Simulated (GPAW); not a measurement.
# Bands by layer and vacuum level of the (211) face of bcc K (8-atom slab), part 2 of 3

How far below the vacuum do the levels of the (211) face of bcc K (8-atom slab) lie, and where along the normal do they sit?

GPAW 26.7.0; DFT, PBEsol, PAW datasets of GPAW, plane waves, scalar-relativistic.

So far: The starting structure; Relaxing the atoms.

## (3) Layer-resolved bands, DOS and potential

This is the main run. States are solved along the surface zone's path and weighed by where they lie along the normal, since photoemission sees the top layers.

File run.py:

```python
import json
import numpy as np
from ase import Atoms
from ase.parallel import paropen
from gpaw import GPAW, PW, FermiDirac, Mixer, MixerDif, setup_paths

setup_paths.insert(0, '.')
atoms = Atoms(['K', 'K', 'K', 'K', 'K', 'K', 'K', 'K'],
              cell=[[8.664682, 0.0, 0.0], [-11.027777, 3.858918, 0.0], [0.0, 0.0, 27.931681]],
              scaled_positions=[[0.084224, 0.084226, 0.767073], [0.74902, 0.24902, 0.691004], [0.416736, 0.416734, 0.6146], [0.083333, 0.583333, 0.538184], [0.75, 0.75, 0.461816], [0.4166, 0.916598, 0.3854], [0.084311, 0.084313, 0.309], [0.749108, 0.249108, 0.232931]],
              pbc=(True, True, True))
params = dict(mode=PW(420),
              xc='PBEsol',
              kpts={'size': (14, 14, 1), 'gamma': True},
              occupations=FermiDirac(0.05),
              nbands=-31,
              maxiter=200,
              txt='gs.txt',
              mixer=Mixer(0.05, 8, 80))
atoms.calc = calc = GPAW(**params)
atoms.get_potential_energy()
ef = calc.get_fermi_level()
nk, ns = len(calc.get_ibz_k_points()), calc.get_number_of_spins()
out = dict(free=atoms.get_potential_energy(force_consistent=True), ef=ef, nel=calc.get_number_of_electrons(), cell=atoms.cell[:], frac=atoms.get_scaled_positions(wrap=False),
           eig=[[calc.get_eigenvalues(k, s) for k in range(nk)] for s in range(ns)], forces=atoms.get_forces(apply_constraint=False))
out['v'] = calc.get_electrostatic_potential().mean(axis=(0, 1))
out['site_potential'] = calc.get_atomic_electrostatic_potentials()
dos = calc.dos(shift_fermi_level=False)
e = ef + np.arange(-30, 12, 0.05)
out['e'], out['dos'] = e - ef, dos.raw_dos(e, width=0.15)
kpts = [[0.5, 0.0, 0.0], [0.458333, 0.0, 0.0], [0.416667, 0.0, 0.0], [0.375, 0.0, 0.0], ..., [0.375, -0.375, 0.0]]  # list cut here
bands = calc.fixed_density(kpts=kpts, symmetry='off', txt='bands.txt', convergence={'bands': -7})
out['band_e'] = [[bands.get_eigenvalues(k, s) for k in range(len(kpts))] for s in range(ns)]
bands.write('bands.gpw', mode='all')
with paropen('out.json', 'w') as f:
    json.dump(out, f, default=lambda a: a.tolist())
```

The run is started by

```console
> gpaw-setup -f PBEsol K > setup.log
> OMP_NUM_THREADS=1 mpirun -n 4 gpaw python run.py > run.log
```

Numbers of over 12 decimals in the logs are rounded to 6 here.

Log:

```text
__  _  _
 | _ |_)|_||  |
 |__||  | ||/\| - 26.7.0

units:  Angstrom and eV
cores:  4
OpenMP: True

Versions:

Paths:

Git-hashes:

OMP_NUM_THREADS: 1

Environment variables:
  GPAW_CPUPY:          False
  GPAW_DEBUG:          False
  GPAW_MPI_BACKEND:    cgpaw
  GPAW_MPI_OPTIONS:    None
  GPAW_NO_C_EXTENSION: False
  GPAW_NO_GPU_MPI:     False
  GPAW_TRACE:          False
  GPAW_USE_GPUS:       False

Input parameters:
  mode=PW(ecut=420.0),
  kpts=MonkhorstPack(size=(14, 14, 1), gamma=True),
  maxiter=200,
  mixer=Pulay(name='pulay', nmaxold=8, beta=0.05, weight=80, sigma=0.015, g_ss=None),
  nbands=-31,
  occupations=Occupations(name='fermi-dirac', width=0.05, fixmagmom=False),
  xc=XC(name='PBEsol')

Diagonalizing LCAO Hamiltonian
Converting LCAO to pw mode

                       K

                                 K

                     K

          K

                    K

         K

                       K

                                 K

Atoms  # Å, Bohr magnetons
|   | symbol |         x |        y |         z |    initial magnetic moments |
|---|--------|-----------|----------|-----------|-----------------------------|
| 0 |      K | -0.199051 | 0.325021 | 21.425638 | ( 0.0000,  0.0000,  0.0000) |
| 1 |      K |  3.743883 | 0.960948 | 19.300903 | ( 0.0000,  0.0000,  0.0000) |
| 2 |      K | -0.984765 | 1.608142 | 17.166811 | ( 0.0000,  0.0000,  0.0000) |
| 3 |      K | -5.710812 | 2.251034 | 15.032384 | ( 0.0000,  0.0000,  0.0000) |
| 4 |      K | -1.772321 | 2.894189 | 12.899297 | ( 0.0000,  0.0000,  0.0000) |
| 5 |      K | -6.498332 | 3.537077 | 10.764870 | ( 0.0000,  0.0000,  0.0000) |
| 6 |      K | -0.199257 | 0.325357 |  8.630889 | ( 0.0000,  0.0000,  0.0000) |
| 7 |      K |  3.743675 | 0.961287 |  6.506154 | ( 0.0000,  0.0000,  0.0000) |

Unit cell  # Å
| periodic |          x |        y |         z |   lengths |     angles |
|----------|------------|----------|-----------|-----------|------------|
|      yes |   8.664682 | 0.000000 |  0.000000 |  8.664682 |  90.000000 |
|      yes | -11.027777 | 3.858918 |  0.000000 | 11.683455 |  90.000000 |
|      yes |   0.000000 | 0.000000 | 27.931681 | 27.931681 | 160.713675 |

Number of symmetries: 1
Symmetry operations  # r_c * U_cc + t_c -> r_c
|   | kind |            matrix            |
|---|------|------------------------------|
| 0 |  E   |  1, 0, 0,  0, 1, 0,  0, 0, 1 |

BZ-sampling:
  Number of BZ points: 196
  Number of IBZ points: 100

  Monkhorst-Pack size: [14, 14, 1]
  Monkhorst-Pack shift: [0.035714, 0.035714, 0.0]

K-points  # in reciprocal-cell coordinates
|     |                                coordinates |     weight |
|-----|--------------------------------------------|------------|
|   0 | (  0.00000000,   0.00000000,   0.00000000) | 0.00510204 |
|   1 | (  0.00000000,   0.07142857,   0.00000000) | 0.01020408 |
|   2 | (  0.00000000,   0.14285714,   0.00000000) | 0.01020408 |
|   3 | (  0.00000000,   0.21428571,   0.00000000) | 0.01020408 |
|   4 | (  0.00000000,   0.28571429,   0.00000000) | 0.01020408 |
|   5 | (  0.00000000,   0.35714286,   0.00000000) | 0.01020408 |
|   6 | (  0.00000000,   0.42857143,   0.00000000) | 0.01020408 |
|   7 | (  0.00000000,   0.50000000,   0.00000000) | 0.00510204 |
|   8 | (  0.07142857,  -0.42857143,   0.00000000) | 0.01020408 |
|   9 | (  0.07142857,  -0.35714286,   0.00000000) | 0.01020408 |
| ... |                                            |            |
|  99 | (  0.50000000,   0.50000000,   0.00000000) | 0.00510204 |

Plane wave coefficients: 18359
Cutoff: 420.0 eV

Spin-components: 1 (collinear spins)
Bands:           67
Projectors:      40
Spin-degeneracy: 2
Datatype:        complex128

  Storage: CPU
  Wave functions: 1_968_084_800 bytes (492_021_200 per core)
  Projectors: 646_236_800 bytes (161_559_200 per core)

Parallelization:
  kpt:    4
  domain: 1
  band:   1

Density:
  Valence electrons: 72.0
  Components: 1
  Grid points: [ 42  56 135]
  Charge: 0.0  # |e|

Potential:
  Grid points: [ 42  56 135]

species:
  K:
    name:    Potassium
    Z:       19.0
    valence: 9
    core:    10
    charge:  0.0  # [|e|]
    compensation charges:
      type: gauss
      rc: 0.35  # [Å]
      lmax: 2
    cutoffs:
      filter: 1.91  # [Å]
      core: 1.27  # [Å]
    projectors
    | kind |    occ | energy [eV] | rcut [Å] |
    |------|--------|-------------|----------|
    |   3s |  2.000 |     -35.262 |    1.122 |
    |   4s |  1.000 |      -2.301 |    1.122 |
    |   3p |  6.000 |     -18.797 |    1.106 |
    |    p |        |       8.414 |    1.106 |
    |    d |        |       0.000 |    0.937 |

    Using partial waves for K as LCAO basis

Reference energy: -130883.404471  # eV

eigensolver:
  PPCG
  Converge bands: occupied
  niter=2

density mixing:
  Pulay-Mixer
  Linear mixing parameters: 0.05
  Old densities: 8
  Fourier metric: weight=80, sigma=0.015

occupation numbers:
  Fermi-Dirac:
    width: 0.0500  # eV

poisson solver:
  ecut: 3360.0  # eV

xc functional:
  name: PBEsol with 2 nearest neighbor stencil

Initialization done in: 14.737 s

convergence criteria:
- Maximum [total energy] change in last 3 cyles: 0.0005 eV / valence electron
- Maximum integral of absolute [dens]ity change: 0.0001 electrons / valence electron
- Maximum integral of absolute [eigenst]ate change: 4e-08 eV^2 / valence electron
maximum number of iterations: 200

SCF iterations
|iter     |     time |      energy | eigst |  dens |
|---------|----------|-------------|-------|-------|
|iter:   1|       0s |  -11.423079 | +0.02 |       |
|iter:   2|      53s |  -11.228614 | -1.80 | -1.24 |
|iter:   3|     105s |  -10.152180 | -1.76 | -1.27 |
|iter:   4|     158s |   -9.689945 | -1.90 | -1.47 |
|iter:   5|     210s |   -9.619976 | -2.67 | -1.66 |
|iter:   6|     262s |   -9.620230 | -3.67 | -1.71 |
|iter:   7|     313s |   -9.664244 | -3.12 | -1.73 |
|iter:   8|     363s |   -9.649435 | -4.78 | -1.99 |
|iter:   9|     414s |   -9.638564c| -3.55 | -2.12 |
|iter:  10|     465s |   -9.638536c| -4.97 | -3.01 |
|iter:  11|     516s |   -9.638560c| -5.93 | -3.15 |
|iter:  12|     567s |   -9.638616c| -5.90 | -3.29 |
|iter:  13|     618s |   -9.638630c| -6.66 | -3.57 |
|iter:  14|     670s |   -9.638642c| -7.70c| -3.72 |
|iter:  15|     721s |   -9.638646c| -7.87c| -3.98 |
|iter:  16|     770s |   -9.638648c| -7.88c| -4.20c|

Converged in 16 steps
SCF loop duration: 819.198 s (51.200 s/step)
Energy contributions relative to reference atoms: (reference = -130883.404471)

Energy contributions:
  Kinetic:         -26.835265
  Coulomb:          31.210717
  Zero:             -5.212180
  External:          0.000000
  Xc:               -8.773838
  Entropy:          -0.056164
  Spinorbit:         0.000000
  ----------------------------
  Free energy:      -9.666730
  Extrapolated:     -9.638648

dipole moment: (-20.057669, -9.592043, -0.000062)  # |e|*Ang

Fermi level: -0.158
Eigenvalues  # (at kpt = [0.000, 0.000, 0.000])
| band index |      eig [eV] | occ [0-2] |
|------------|---------------|-----------|
|          0 |       -32.499 |     2.000 |
|        ... |               |           |
|         28 |       -15.676 |     2.000 |
|         29 |       -15.673 |     2.000 |
|         30 |       -15.670 |     2.000 |
|         31 |       -15.669 |     2.000 |
|         32 |        -2.264 |     2.000 |
|         33 |        -1.955 |     2.000 |
|         34 |        -1.456 |     2.000 |
|         35 |        -0.821 |     2.000 |
|         36 |        -0.140 |     0.819 |
|         37 |         0.390 |     0.000 |
|         38 |         0.559 |     0.000 |
|         39 |         0.582 |     0.000 |
|         40 |         0.717 |     0.000 |
|         41 |         0.755 |     0.000 |
|         42 |         1.064 |     0.000 |
|         43 |         1.130 |     0.000 |
|        ... |               |           |
|         66 |         4.623 |     0.000 |

No gap
No difference between direct/indirect transitions

Forces  # eV/Ang
|        x |        y |        z |
|----------|----------|----------|
| -0.01370 |  0.02226 | -0.03908 |  # K    0
|  0.01484 | -0.02420 |  0.01449 |  # K    1
| -0.00101 |  0.00175 |  0.00891 |  # K    2
|  0.00003 | -0.00014 |  0.00372 |  # K    3
| -0.00013 |  0.00014 | -0.00452 |  # K    4
|  0.00122 | -0.00182 | -0.00893 |  # K    5
| -0.01494 |  0.02426 | -0.01369 |  # K    6
|  0.01358 | -0.02222 |  0.03981 |  # K    7

Force computation time: 2.234  # s
```

Elapsed: 26 min, on 4 MPI ranks of Intel Xeon 6975P-C (Granite Rapids), shared host; 1.7 h of CPU time.

This step gave:

```yaml
free_energy: -9.667 eV
fermi_energy: -0.1578 eV
work_function_upper_face: 2.234 eV
work_function_lower_face: 2.234 eV
dos_at_the_fermi_level: 6.701 states/eV/cell
```

A(k,E), total over k along the path and E. Zero: Fermi level.

Ten even steps from '_' (0.0 eV⁻¹) to '@' (10.6 eV⁻¹), each cell a mean:
```
==****######++++++++******##@@%%****##**********##**++++**@@
%%######%%**++++++**####****##****************####++++++++##
##****##++**++++++******++++--++******##++++**##****++++++--
%%##**++--==++==++++++**##**----++**##########++==++++====--
==**++------==++++==--++##**------++##**####++------++++----
======--------++==------++##::::------====**==------====--::
==------------::::----====--::----::::::==--==--------::--::
::::::==----::....::::::::..----::....::..::--==--::....----
__....::--::........::::__..----::..::..____..::::......::--
________..::......::..______--::::::..__________::::....::--
__________..::::::..__________....________________..::::..__
____________________________________________________________
____________________________________________________________
____________________________________________________________
____________________________________________________________
____________________________________________________________
____________________________________________________________
____________________________________________________________
____________________________________________________________
____________________________________________________________
____________________________________________________________
____________________________________________________________
```
Columns: k along the path (Å⁻¹) from 0 to 4.22 (not evenly spaced); rows upwards: E (eV) from -7.7 to 3.39.

A(k,E), top over k along the path and E. Zero: Fermi level.

Ten even steps from '_' (0.01 eV⁻¹) to '@' (2.58 eV⁻¹), each cell a mean:
```
++**########********######%%@@##**####****########********@@
@@%%%%%%%%##++++****##%%%%****##****##%%####%%%%##**++++****
%%%%####**********########**--++####%%%%####%%######******==
@@%%##++====++++++**++##%%##====++##%%%%@@%%%%**==++++++++==
++****======++****====++%%##======++##**##%%**======++**====
======------==++========**##----====--==++**==----====++----
==------------::::----====--------::::::==--====------::----
::::::====--::....::::::....----::..::::....--==--::....----
__....::--::......::::..__..==--::::::..______::::::....::==
________..::::::::::..______::::::::..__________..::::::::::
__________....::....______________________________..::::..__
____________________________________________________________
____________________________________________________________
____________________________________________________________
____________________________________________________________
____________________________________________________________
____________________________________________________________
____________________________________________________________
____________________________________________________________
____________________________________________________________
____________________________________________________________
____________________________________________________________
```
Columns: k along the path (Å⁻¹) from 0 to 4.22 (not evenly spaced); rows upwards: E (eV) from -7.7 to 3.39.

A(k,E), middle over k along the path and E. Zero: Fermi level.

Ten even steps from '0' (0.01 eV⁻¹) to '9' (3.45 eV⁻¹), each cell a mean:
```
455676444565679766767655654459
666775444566556555556556654456
766755444566433555564467654443
876533444556652357776665344432
565322455435762235878863335532
454322354333682233345643234522
433333323344542232235443333232
322433211222213331122244431133
012332111122013321220013211123
000022111120014222100000211113
000001222100001110000000022221
000000010000000000000000000100
000000000000000000000000000000
000000000000000000000000000000
000000000000000000000000000000
000000000000000000000000000000
000000000000000000000000000000
000000000000000000000000000000
000000000000000000000000000000
000000000000000000000000000000
000000000000000000000000000000
000000000000000000000000000000
```
Columns: k along the path (Å⁻¹) from 0 to 4.22 (not evenly spaced); rows upwards: E (eV) from -7.7 to 3.39.

Peaks of A(k,E) at the labelled points: for each region the eleven nearest the zero at most, each over 6 % of that point's highest, and the highest may be left out; weight and spread sum the levels within three half widths or 0.3 eV, so near peaks share levels. Peaks of the spectral function, the first 40 of 103 rows:

```csv
point,weight on,E (eV),A (1/eV),weight near the peak,rms spread of levels (eV)
"(½,0)",total,0.06,5.407,6,0.287
"(½,0)",total,0.52,4.787,6,0.393
"(½,0)",total,1.06,5.085,7,0.445
"(½,0)",total,1.72,10.66,9,0.19
"(½,0)",total,2.4,8.755,12,0.35
"(½,0)",total,2.68,8.846,10,0.277
"(½,0)",top,0.1,1.408,1.497,0.269
"(½,0)",top,0.52,1.424,1.754,0.378
"(½,0)",top,1.06,1.311,1.805,0.447
"(½,0)",top,1.78,2.802,2.93,0.268
"(½,0)",top,2.76,2.758,2.467,0.213
"(½,0)",middle,-0.16,2.284,1.545,0.112
"(½,0)",middle,0.52,1.578,1.806,0.378
"(½,0)",middle,1.08,1.862,2.632,0.381
"(½,0)",middle,1.7,3.633,2.869,0.181
"(½,0)",middle,2.38,3.072,3.26,0.327
"(½,0)",middle,2.94,2.146,2.348,0.272
Γ,total,-2.06,2.343,2,0.154
Γ,total,-1.82,2.476,3,0.333
Γ,total,-1.3,2.247,2,0.249
Γ,total,-0.66,2.233,1,0
Γ,total,0.04,2.653,2,0.265
Γ,total,0.8,7.24,8,0.281
Γ,total,1.28,6.551,8,0.315
Γ,total,2.1,6.798,7,0.308
Γ,total,2.58,5.511,9,0.406
Γ,total,3.02,7.024,7,0.31
Γ,top,-1.8,0.692,0.779,0.31
Γ,top,-1.3,0.696,0.648,0.249
Γ,top,-0.66,0.606,0.268,0
Γ,top,0.04,0.739,0.421,0.237
Γ,top,0.86,1.876,2.1,0.268
Γ,top,1.28,1.923,2.252,0.307
Γ,top,2.08,1.83,1.923,0.319
Γ,top,2.58,1.607,2.525,0.406
Γ,top,3.04,1.994,2.33,0.365
Γ,middle,-2.1,1.066,0.738,0.128
Γ,middle,-1.3,0.724,0.495,0.235
Γ,middle,-0.66,0.737,0.339,0
Γ,middle,0.72,2.541,2.359,0.248
```

The planar mean, electrostatic potential oscillates, so the rows of the table below give means over windows of 2.17 Å about each position, cut where the curve ends. Its maxima inside the range that stand out by 2 % of the span (Å: eV): 7.6: 0.472, 9.7: 0.561, 11.8: 0.587, 14.0: 0.555, 16.1: 0.587, 18.2: 0.561, 20.4: 0.472. Its minima: 6.5: -3.64, 8.6: -3.47, 10.8: -3.50, 12.9: -3.49, 15.0: -3.49, 17.2: -3.50, 19.3: -3.47, 21.4: -3.64.

From the Fermi level. The planar mean, electrostatic potential by z; means over each step:

z (Å), planar mean, electrostatic potential (eV) and a bar from the least value:
```
     1.08       2.23 ##############################
     3.25       2.17 #############################
     5.42       0.39 ##############
     7.59      -1.22 
     9.77      -1.12 #
    11.93      -1.10 #
    14.11      -1.12 #
    16.27      -1.09 #
    18.45      -1.11 #
    20.62      -1.21 
    22.79       1.06 ####################
    24.95       2.20 ##############################
    27.12       2.23 ##############################
```

The DOS has structure finer than the step of the table below, so its rows give means over 1 eV, whole bins alone (the curve runs from -17.4 to 3.1 eV). Peaks (eV: height): -15.6: 120.

DOS against E, zero at the Fermi level; means over each step:

E (eV), DOS (states/eV/cell) and a bar:
```
      -16         37 ##############################
      -15         11 ########
      -14          0 
      -13          0 
      -12          0 
      -11          0 
      -10          0 
       -9          0 
       -8          0 
       -7          0 
       -6          0 
       -5          0 
       -4          0 
       -3          0 
       -2          1 #
       -1          4 ###
        0          7 #####
        1         11 #########
        2         14 ###########
```

Electrostatic potential energy averaged over the atom's compensation charge by atom:

```csv
atom,electrostatic potential energy averaged over the atom's compensation charge (eV)
K1,-102
K2,-101
K3,-101
K4,-101
K5,-101
K6,-101
K7,-101
K8,-102
```

(Continued in part 3 of 3.)

[Logs are printed without paths, hosts, clocks, repeated set-up lines and the standing remarks that a program may print on its own settings, such as how far it seeks lower states.]

[Hosts, paths, dates, database ids (printed as entryN), source tags and the programs' standing remarks are cut or masked in the printed files.]

[Maps of the electrostatic potential energy from the unnamed code leave out the sawtooth potential of an applied field or a dipole correction, so their vacuum need not be flat; work functions include it.]
